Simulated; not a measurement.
# ZnSe (Stilleite, F-43m): modes against uniaxial strain along [001], part 2 of 3

Aim: how do the optical modes of ZnSe (Stilleite, F-43m) shift and split under this strain?

DFT PBE, scalar-relativistic, plane waves, PAW; PAW set soft_1.

So far. Step 3 (Tight relaxation): The forces vanish by symmetry and the pressure is 0.007 GPa, within the tolerances set. The cell now holds 23.55 Å³/atom.

## Step 4: Zone-centre response at rest

The modes at rest are the reference of the series, and the response to a field gives the dielectric tensor and the Born charges.

File input.yaml:

```yaml
crystal:
  lattice:
    - [0.0, 2.8663144936, 2.8663144936]
    - [2.8663144936, 0.0, 2.8663144936]
    - [2.8663144936, 2.8663144936, 0.0]
  atoms:
    - { symbol: Zn, position: [0.0, 0.0, 0.0] }
    - { symbol: Se, position: [0.75, 0.75, 0.75] }
kpoints:
  mp_grid: { grid: [12, 12, 12] }
hamiltonian:
  xc: pbe
  pseudopotentials: { kind: paw, paw: { folder: soft_1 } }
scf:
  occupations: { method: fixed }
output:
  eigenvalues: true
phonons:
  method: dfpt
  dielectric: true
  rigid_motions: translations
```

Started as:

```console
> dft run input.yaml --threads 4 --pin off --max-ram 10240MiB --backend cpu --events-out ev --progress --plain --runs-dir out
```

Numbers of over 12 decimals in the logs are rounded to 6 here.

What it wrote:

```text
[...]
Crystal: 2 atoms, lattice volume = 47.098 Å³
Basis set: ecut = 420 eV, 941 PW (Γ), exchange–correlation on 60×60×60 points (8 copies of the dense FFT grid, shifted against one another)
Bands: 18, of which v1, the nominal top of the filled ones, is band 14 counted from 1 (13 counted from 0)
Symmetry: 24 space group operations
k-points: 280 of 1728 (irreducible under 4 space group operations, time reversal used)
[...]
SCF iter   1: F=—  HF=-8789.892907 eV  |F-HF|=—  |Δ(HF+E_count)|=         —  Δρ=6.11e-2  dr2=1.08e0  ethr=3.10e-3  ⟨swp⟩=4.4  Hψ=24395  notcnv=0  defer=460
[...]
SCF iter  10: F=-8789.548652 eV  HF=-8789.548652 eV  |F-HF|=1.82e-12  |Δ(HF+E_count)|=  3.82e-11  Δρ=5.75e-8  dr2=1.38e-12  ethr=1.00e-12  ⟨swp⟩=8.5  Hψ=31602  notcnv=0
SCF 1 converged in 10 iterations: F = -8789.548652 eV  dr2 = 1.38e-12
[...]
NSCF: frozen V_eff on 1 k-points
DFPT response loops at Γ: preconditioner auto → none (the input reference at scf.mixing.eps_inf says where Resta's filter doesn't serve); β = 0.50; Broyden in place of MSR1
── the response to a field inside a basis, on 14×14×14 k-points: an SCF that follows is theirs, and a resumed run solves both again ──
Bands: 15, of which v1, the nominal top of the filled ones, is band 14 counted from 1 (13 counted from 0)
k-points: 280
[...]
Eigensolver: Dense (280 Hₖ)
SCF iter   1: F=—  HF=-8789.547325 eV  |F-HF|=—  |Δ(HF+E_count)|=         —  Δρ=2.28e-4  dr2=8.63e-6  ethr=1.00e-1
[...]
SCF iter   4: F=-8789.547324 eV  HF=-8789.547324 eV  |F-HF|=2.10e-8  |Δ(HF+E_count)|=   7.28e-6  Δρ=1.34e-5  dr2=4.43e-8  ethr=3.08e-8
SCF 1 converged in 4 iterations: F = -8789.547324 eV  dr2 = 4.43e-8
[...]
WARN: field response: ε∞ stands inside a basis, on 14×14×14 points; the force constants stand on the 12×12×12 k-mesh, whose period is 12.09 times the interband length at k = (0.0000, 0.0000, 0.0000), direct gap 1.150 eV, under 14: take them and everything formed from them as unconverged, and compare with a denser kpoints.mp_grid
SCF converged after 10 iterations
Free energy (F): -8789.548652 eV
[...]
Internal energy: -8789.548652 eV  (E = F + TS)
E sigma→0 (E₀):  -8789.548652 eV
Fermi energy:    6.088519 eV
[...]
--- Band table (eV; the first three rows and the last of 280) ---
  k-point 0: bands = [... 10 lower, 0.0052, 6.0885, 6.0885, 6.0885, 7.2385, 11.9063, 11.9063, 11.9063]
  k-point 1: bands = [... 10 lower, 0.0046, 5.3484, 6.0219, 6.0219, 7.8551, 11.8288, 12.0224, 12.0224]
  k-point 2: bands = [... 10 lower, 0.0038, 4.2256, 5.8513, 5.8513, 8.5173, 11.9240, 12.2913, 12.2913]
  k-point 279: bands = [... 10 lower, 0.2790, 1.5679, 3.4660, 3.5829, 11.4747, 11.5723, 12.9802, 13.8046]
--- Phonons (Γ-DFPT): 2 representative perturbations + reference, on 280 of 1728 k-points (Σ response iterations 6) ---
  k mesh reduced under 4 symmetry operations, with k and −k counted as one. Each operation leaves every solved perturbation unchanged. A smaller set is not considered because the run solves the response to a homogeneous field
  ASR residual: 2.946e-5 → 0.000e0 eV/Å²; symmetrization residual: 2.550e-6 eV/Å²
  ASR residual per site (eV/Å²): 3.61e-6 2.95e-5
  Γ frequencies (cm⁻¹): 0.00 0.00 0.00 194.64 194.64 194.64
  ε∞ (high-frequency dielectric tensor):
        7.361697     0.000000     0.000000
        0.000000     7.361697     0.000000
        0.000000     0.000000     7.361697
  ε⁰ (static dielectric tensor: ions relaxed, cell fixed):
       10.763085     0.000000     0.000000
        0.000000    10.763085    -0.000000
        0.000000    -0.000000    10.763085
  ε⁰ − ε∞ (ionic part):
        3.401388     0.000000     0.000000
        0.000000     3.401388    -0.000000
        0.000000    -0.000000     3.401388
  softest optical mode at Γ: 194.64 cm⁻¹; the repairs (sum rule, projections) moved no ω² at Γ by more than (0.41 cm⁻¹)²
  Born effective charges Z* (e; rows j = field, columns β = displacement):
    site 0:
         2.10036    0.00000   -0.00000
         0.00000    2.10036    0.00000
         0.00000    0.00000    2.10036
    site 1:
        -2.10036   -0.00000    0.00000
        -0.00000   -2.10036   -0.00000
        -0.00000   -0.00000   -2.10036
  Z* charge neutrality: 6.244e-4 e pre-enforcement
  solved inside a basis spanned on kpoints, on 14×14×14 k-points transformed towards the longest dipole: ε∞ is read to err by 2.0e-2, Z* by 1.7e-2 e (field_mesh: kpoints solves on kpoints); Z* is corrected for what the basis lacks
  optical modes at Γ without the LO–TO term, one row a degenerate level:
      ω (cm⁻¹)  modes    IR ((D/Å)²/amu)
        194.64      3             8.5365
  optical modes at Γ + LO–TO along q̂ = [1.0000, 0.0000, 0.0000]:
      ω (cm⁻¹)  modes    IR ((D/Å)²/amu)
        194.64      2             5.6910
        235.35      1             2.8455
  optical modes at Γ + LO–TO along q̂ = [0.0000, 1.0000, 0.0000]:
      ω (cm⁻¹)  modes    IR ((D/Å)²/amu)
        194.64      2             5.6910
        235.35      1             2.8455
  optical modes at Γ + LO–TO along q̂ = [0.0000, 0.0000, 1.0000]:
      ω (cm⁻¹)  modes    IR ((D/Å)²/amu)
        194.64      2             5.6910
        235.35      1             2.8455
```

Run time: 47 s. Hardware: 4 threads of Arm Neoverse V2, shared host; peak memory 1.4 GiB.

The column dr2 measures how far the density is from self-consistency, as an energy; F and HF (Harris–Foulkes) agree once it is small.

Numbers from this step:

```
sum-rule residual before enforcement                    : 2.95e-5 eV/Å²
miss of the charge sum rule                             : 6.24e-4 e
estimated error of the dielectric tensor                : 0.02015
estimated error of the Born charges                     : 0.01689 e
point group                                             : -43m
highest optical mode at the zone centre (no LO-TO term) : 194.6 cm⁻¹
lowest optical zone-centre mode                         : 194.6 cm⁻¹
mean high-frequency dielectric constant                 : 7.362
largest Born charge (third of the trace)                : 2.100 e
mean static dielectric constant                         : 10.76
top of the zone-centre spectrum with the field          : 235.3 cm⁻¹
```

Without the LO-TO term. Patterns of degenerate modes are one choice out of their space. The modes at Γ (shares of kinetic energy by element, %):

| mode | frequency (cm⁻¹) | symmetry | Zn % | Se % |
| --- | --- | --- | --- | --- |
| 1 | 0.0 | acoustic | 45 | 55 |
| 2 | 0.0 | acoustic | 45 | 55 |
| 3 | 0.0 | acoustic | 45 | 55 |
| 4 | 194.6 | T2 | 55 | 45 |
| 5 | 194.6 | T2 | 55 | 45 |
| 6 | 194.6 | T2 | 55 | 45 |

Displacements in mode 5 (194.6 cm⁻¹), the largest set to 1:
```
Zn1  0.00  1.00  0.00
Se2  0.00 -0.83  0.00
```

Optical modes at the zone centre, without and with the macroscopic field of the longitudinal modes; each column is sorted by frequency, so a row need not hold one and the same mode. Modes with and without the field, by row:

| rank among optical modes | no field (cm⁻¹) | q along (1, 0, 0) (cm⁻¹) |
| --- | --- | --- |
| 1 | 194.6 | 194.6 |
| 2 | 194.6 | 194.6 |
| 3 | 194.6 | 235.3 |

Born charge (rows field, columns displacement) (e), principal values of the symmetric part by kind of site:

| atom | atoms with these values | low | middle | high | mean |
| --- | --- | --- | --- | --- | --- |
| Zn1 | 1 | 2.10 | 2.10 | 2.10 | 2.10 |
| Se2 | 1 | -2.10 | -2.10 | -2.10 | -2.10 |

In full for Zn1:

```
2.10 0.00 0.00
0.00 2.10 0.00
0.00 0.00 2.10
```

High-frequency dielectric tensor:

```
7.36 0.00 0.00
0.00 7.36 0.00
0.00 0.00 7.36
```

Static dielectric tensor (ions relaxed, fixed cell):

```
10.76  0.00  0.00
 0.00 10.76  0.00
 0.00  0.00 10.76
```

Transverse modes. Lines of the infrared spectrum (strongest = 100):

| position (cm⁻¹) | label | relative intensity |
| --- | --- | --- |
| 195 | T2 | 100 |

Before it was imposed, the acoustic sum rule was missed by 2.9e-5 eV/Å² and the charge sum rule by 6.2e-4 e. Small misses are needed for a sound result but don't prove that mesh and cutoff are converged. The lowest optical mode is real, 195 cm⁻¹.

The log warns of the k mesh: “the force constants stand on the 12×12×12 k-mesh, whose period is 12.09 times the interband length at k = (0.0000, 0.0000, 0.0000), direct gap 1.150 eV, under 14: take them and everything formed from them as unconverged”. So the frequencies of this run count as unconverged too.

## Step 5: Relaxation of a member: uniaxial strain of +4 % along [001]

The cell takes a uniaxial strain of +4 % along [001]. The strained length and the angles are held, while the rest of the cell and the atoms relax.

File input.yaml:

```yaml
crystal:
  lattice:
    - [0.0, 2.8363982214, 2.9809670732]
    - [2.8363982214, 0.0, 2.9809670732]
    - [2.8363982214, 2.8363982214, 0.0]
  atoms:
    - { symbol: Zn, position: [0.0, 0.0, 0.0] }
    - { symbol: Se, position: [0.75, 0.75, 0.75] }
  conventional_axes: [[-1, 1, 1], [1, -1, 1], [1, 1, -1]]
kpoints:
  mp_grid: { grid: [12, 12, 12] }
hamiltonian:
  xc: pbe
  pseudopotentials: { kind: paw, paw: { folder: soft_1 } }
scf:
  occupations: { method: gaussian, width: 0.02 }
output:
  forces: true
  stress: true
  eigenvalues: true
relax:
  adjacent_minimum: "off"
  f_tol: 0.001
  max_steps: 60
  cell: { stress_tol: 0.01, fix: [c, angles] }
```

What it wrote:

```text
[...]
Crystal: 2 atoms, lattice volume = 47.965 Å³
Basis set: ecut = 420 eV, 909 PW (Γ), exchange–correlation on 60×60×54 points (8 copies of the dense FFT grid, shifted against one another)
Bands: 18, of which v1, the nominal top of the filled ones, is band 14 counted from 1 (13 counted from 0)
Symmetry: 8 space group operations
[...]
k-points: 163 of 1728 (time reversal used)
[...]
k-point 162: bands = [... 10 lower, 0.0065, 1.1941, 4.1019, 4.1019, 9.1913, 9.7192, 15.9993, 16.8926]
--- Relaxed structure (3 steps of the walk, 3 accepted, 1 SCFs on fresh bases) ---
[...]
cell:  # Å, volume = 47.6429 Å³
    - [0, 2.826867, 2.9809670732]
    - [2.826867, 0, 2.9809670732]
    - [2.826867, 2.826867, 0]
  atoms:
    - { symbol: Zn, position: [0, 0, 0] }
    - { symbol: Se, position: [0.750000, 0.750000, 0.750000] }
[key lines of the parts left out:]
SCF converged after 6 iterations
Free energy (F): -8789.537262 eV
Fermi energy:    6.519477 eV
P = ⅓ Tr σ = -0.6731 GPa (-6.731 kbar)
```

Elapsed: 14 s, on 4 threads; peak memory 0.49 GiB; 52 s of CPU time.

The steps of the relaxation:

| step | energy less that of the first step (eV) | largest force component (eV/Å) | pressure (GPa) | volume (Å³) |
| --- | --- | --- | --- | --- |
| 1 | 0.0000 | 0.0000 | -1.02 | 47.96 |
| 2 | -0.0005 | 0.0000 | -0.75 | 47.72 |
| 3 | -0.0005 | 0.0000 | -0.67 | 47.64 |
| 4* | -0.0004 | 0.0000 | -0.67 | 47.64 |

Relaxation steps marked * repeat the geometry before them on a plane-wave basis chosen anew for their cell, so energy and pressure can jump there.

Forces are held to the 8 operations that the run works with; a distortion that breaks them can't arise in this run.

| conventional cell, symmetrised | before | after | change |
| --- | --- | --- | --- |
| a (Å) | 4.011 | 3.998 | -0.3 % |
| b (Å) | 4.011 | 3.998 | -0.3 % |
| c (Å) | 5.962 | 5.962 | -0.0 % |
| volume (Å³/atom) | 23.98 | 23.82 | -0.7 % |

Final coordinates:

```
Zn Se
1.0
     0.00000    2.82687    2.98097
     2.82687    0.00000    2.98097
     2.82687    2.82687    0.00000
Zn Se
1 1
Direct
  0.00000 0.00000 0.00000
  0.75000 0.75000 0.75000
```

Numbers from this step:

- pressure: -0.6731 GPa
- gap on the k-mesh: 1.024 eV
- volume per atom: 23.82 Å³

The forces vanish by symmetry.

## Step 6: Modes of this member: uniaxial strain of +4 % along [001]

The zone-centre modes follow for uniaxial strain of +4 % along [001], with the response to a field.

input.yaml, the sections that differ from step 5:

```yaml
crystal:
  lattice:
    - [0.0, 2.8268668268, 2.9809670732]
    - [2.8268668268, 0.0, 2.9809670732]
    - [2.8268668268, 2.8268668268, 0.0]
  atoms:
    - { symbol: Zn, position: [0.0, 0.0, 0.0] }
    - { symbol: Se, position: [0.75, 0.75, 0.75] }
scf:
  occupations: { method: fixed }
output:
  eigenvalues: true
phonons:
  method: dfpt
  dielectric: true
  rigid_motions: translations
# kpoints, hamiltonian: as in step 5
# relax: removed
```

What it wrote:

```text
[...]
Crystal: 2 atoms, lattice volume = 47.643 Å³
Basis set: ecut = 420 eV, 909 PW (Γ), exchange–correlation on 60×60×60 points (8 copies of the dense FFT grid, shifted against one another)
Bands: 18, of which v1, the nominal top of the filled ones, is band 14 counted from 1 (13 counted from 0)
Symmetry: 8 space group operations
k-points: 868 of 1728 (irreducible under 1 space group operation, time reversal used)
[...]
SCF iter   1: F=—  HF=-8789.884235 eV  |F-HF|=—  |Δ(HF+E_count)|=         —  Δρ=6.10e-2  dr2=1.09e0  ethr=3.10e-3  ⟨swp⟩=4.3  Hψ=75087  notcnv=0  defer=1464
[...]
SCF iter  10: F=-8789.537262 eV  HF=-8789.537262 eV  |F-HF|=1.82e-12  |Δ(HF+E_count)|=  1.82e-11  Δρ=6.20e-8  dr2=1.64e-12  ethr=1.00e-12  ⟨swp⟩=8.5  Hψ=99127  notcnv=0
SCF 1 converged in 10 iterations: F = -8789.537262 eV  dr2 = 1.64e-12
[...]
Bands: 15, of which v1, the nominal top of the filled ones, is band 14 counted from 1 (13 counted from 0)
k-points: 735
[...]
Eigensolver: Dense (735 Hₖ)
SCF iter   1: F=—  HF=-8789.536653 eV  |F-HF|=—  |Δ(HF+E_count)|=         —  Δρ=2.59e-4  dr2=1.14e-5  ethr=1.00e-1
[...]
SCF iter   4: F=-8789.536650 eV  HF=-8789.536650 eV  |F-HF|=2.42e-8  |Δ(HF+E_count)|=   9.40e-6  Δρ=1.44e-5  dr2=5.15e-8  ethr=4.07e-8
SCF 1 converged in 4 iterations: F = -8789.536650 eV  dr2 = 5.15e-8
[...]
SCF converged after 10 iterations
Free energy (F): -8789.537262 eV
[...]
Internal energy: -8789.537262 eV  (E = F + TS)
E sigma→0 (E₀):  -8789.537262 eV
Fermi energy:    6.007107 eV
[...]
--- Band table (eV; the first three rows and the last of 868) ---
  k-point 0: bands = [... 10 lower, -0.1149, 5.7991, 6.0071, 6.0071, 7.0316, 11.7687, 11.7687, 11.7946]
  k-point 1: bands = [... 10 lower, -0.1161, 5.1869, 5.8065, 5.9492, 7.6549, 11.6630, 11.8872, 11.9212]
  k-point 2: bands = [... 10 lower, -0.1183, 4.0860, 5.6159, 5.8003, 8.3208, 11.6983, 12.1757, 12.1935]
  k-point 867: bands = [... 10 lower, 0.0239, 1.0087, 4.9871, 5.2910, 8.3703, 12.1834, 12.5410, 14.3811]
[...]
k mesh reduced under 1 symmetry operation, with k and −k counted as one. Each operation leaves every solved perturbation unchanged. A smaller set is not considered because the run solves the response to a homogeneous field
  ASR residual: 3.758e-5 → 0.000e0 eV/Å²; symmetrization residual: 7.503e-6 eV/Å²
  ASR residual per site (eV/Å²): 8.44e-6 3.76e-5
  Γ frequencies (cm⁻¹): 0.00 0.00 0.00 189.17 189.17 191.43
  ε∞ (high-frequency dielectric tensor):
        7.394371    -0.000000    -0.000000
       -0.000000     7.394371    -0.000000
       -0.000000    -0.000000     7.559351
  ε⁰ (static dielectric tensor: ions relaxed, cell fixed):
       10.839843    -0.000000    -0.000000
       -0.000000    10.839843    -0.000000
       -0.000000    -0.000000    11.515897
  ε⁰ − ε∞ (ionic part):
        3.445471     0.000000    -0.000000
        0.000000     3.445471    -0.000000
       -0.000000    -0.000000     3.956546
[...]
Born effective charges Z* (e; rows j = field, columns β = displacement):
    site 0:
         2.06638    0.00000   -0.00000
         0.00000    2.06638   -0.00000
        -0.00000    0.00000    2.24081
    site 1:
        -2.06638   -0.00000    0.00000
        -0.00000   -2.06638    0.00000
         0.00000   -0.00000   -2.24081
  Z* charge neutrality: 1.021e-3 e pre-enforcement
[...]
optical modes at Γ without the LO–TO term, one row a degenerate level:
      ω (cm⁻¹)  modes    IR ((D/Å)²/amu)
        189.17      2             5.5083
        191.43      1             3.2388
  optical modes at Γ + LO–TO along q̂ = [1.0000, 0.0000, 0.0000]:
      ω (cm⁻¹)  modes    IR ((D/Å)²/amu)
        189.17      1             2.7542
        191.43      1             3.2388
        229.04      1             2.7542
  optical modes at Γ + LO–TO along q̂ = [0.0000, 1.0000, 0.0000]:
      ω (cm⁻¹)  modes    IR ((D/Å)²/amu)
        189.17      1             2.7542
        191.43      1             3.2388
        229.04      1             2.7542
  optical modes at Γ + LO–TO along q̂ = [0.0000, 0.0000, 1.0000]:
      ω (cm⁻¹)  modes    IR ((D/Å)²/amu)
        189.17      2             5.5083
        236.28      1             3.2388
```

Run time: 3.1 min. Hardware: 4 threads; peak memory 3.4 GiB.

This step gave:

```yaml
sum_rule_residual_before_enforcement: 3.76e-5 eV/Å²
miss_of_the_charge_sum_rule: 0.001021 e
estimated_error_of_the_dielectric_tensor: 0.02062
estimated_error_of_the_born_charges: 0.01771 e
point_group: -42m
highest_optical_mode_at_the_zone_centre_no_lo_to_term: 191.4 cm⁻¹
lowest_optical_zone_centre_mode: 189.2 cm⁻¹
mean_high_frequency_dielectric_constant: 7.449
largest_born_charge_third_of_the_trace: 2.125 e
mean_static_dielectric_constant: 11.07
top_of_the_zone_centre_spectrum_with_the_field: 236.3 cm⁻¹
```

Without the LO-TO term. Patterns of degenerate modes are one choice out of their space. Modes at Γ, with each element's share of the kinetic energy:

| mode | frequency (cm⁻¹) | symmetry | Zn % | Se % |
| --- | --- | --- | --- | --- |
| 1 | 0.0 | acoustic | 45 | 55 |
| 2 | 0.0 | acoustic | 45 | 55 |
| 3 | 0.0 | acoustic | 45 | 55 |
| 4 | 189.2 | E | 55 | 45 |
| 5 | 189.2 | E | 55 | 45 |
| 6 | 191.4 | B2 | 55 | 45 |

Transverse modes. Lines of the infrared spectrum (strongest = 100):

| position (cm⁻¹) | label | relative intensity |
| --- | --- | --- |
| 189 | E | 100 |
| 191 | B2 | 59 |

Without the LO-TO term the lowest optical mode is real, 189 cm⁻¹, and the highest lies at 191.4 cm⁻¹.

The log warns of the k mesh: “the force constants stand on the 12×12×12 k-mesh, whose period is 11.44 times the interband length at k = (0.0000, 0.0000, 0.0000), direct gap 1.024 eV, under 14: take them and everything formed from them as unconverged”. So the frequencies of this run count as unconverged too.

[end of part 2 of 3]

[Logs are printed without paths, hosts, clocks, repeated set-up lines and the standing remarks that a program may print on its own settings, such as how far it seeks lower states.]

[Hosts, paths, dates, database ids (printed as entryN), source tags and the programs' standing remarks are cut or masked in the printed files.]
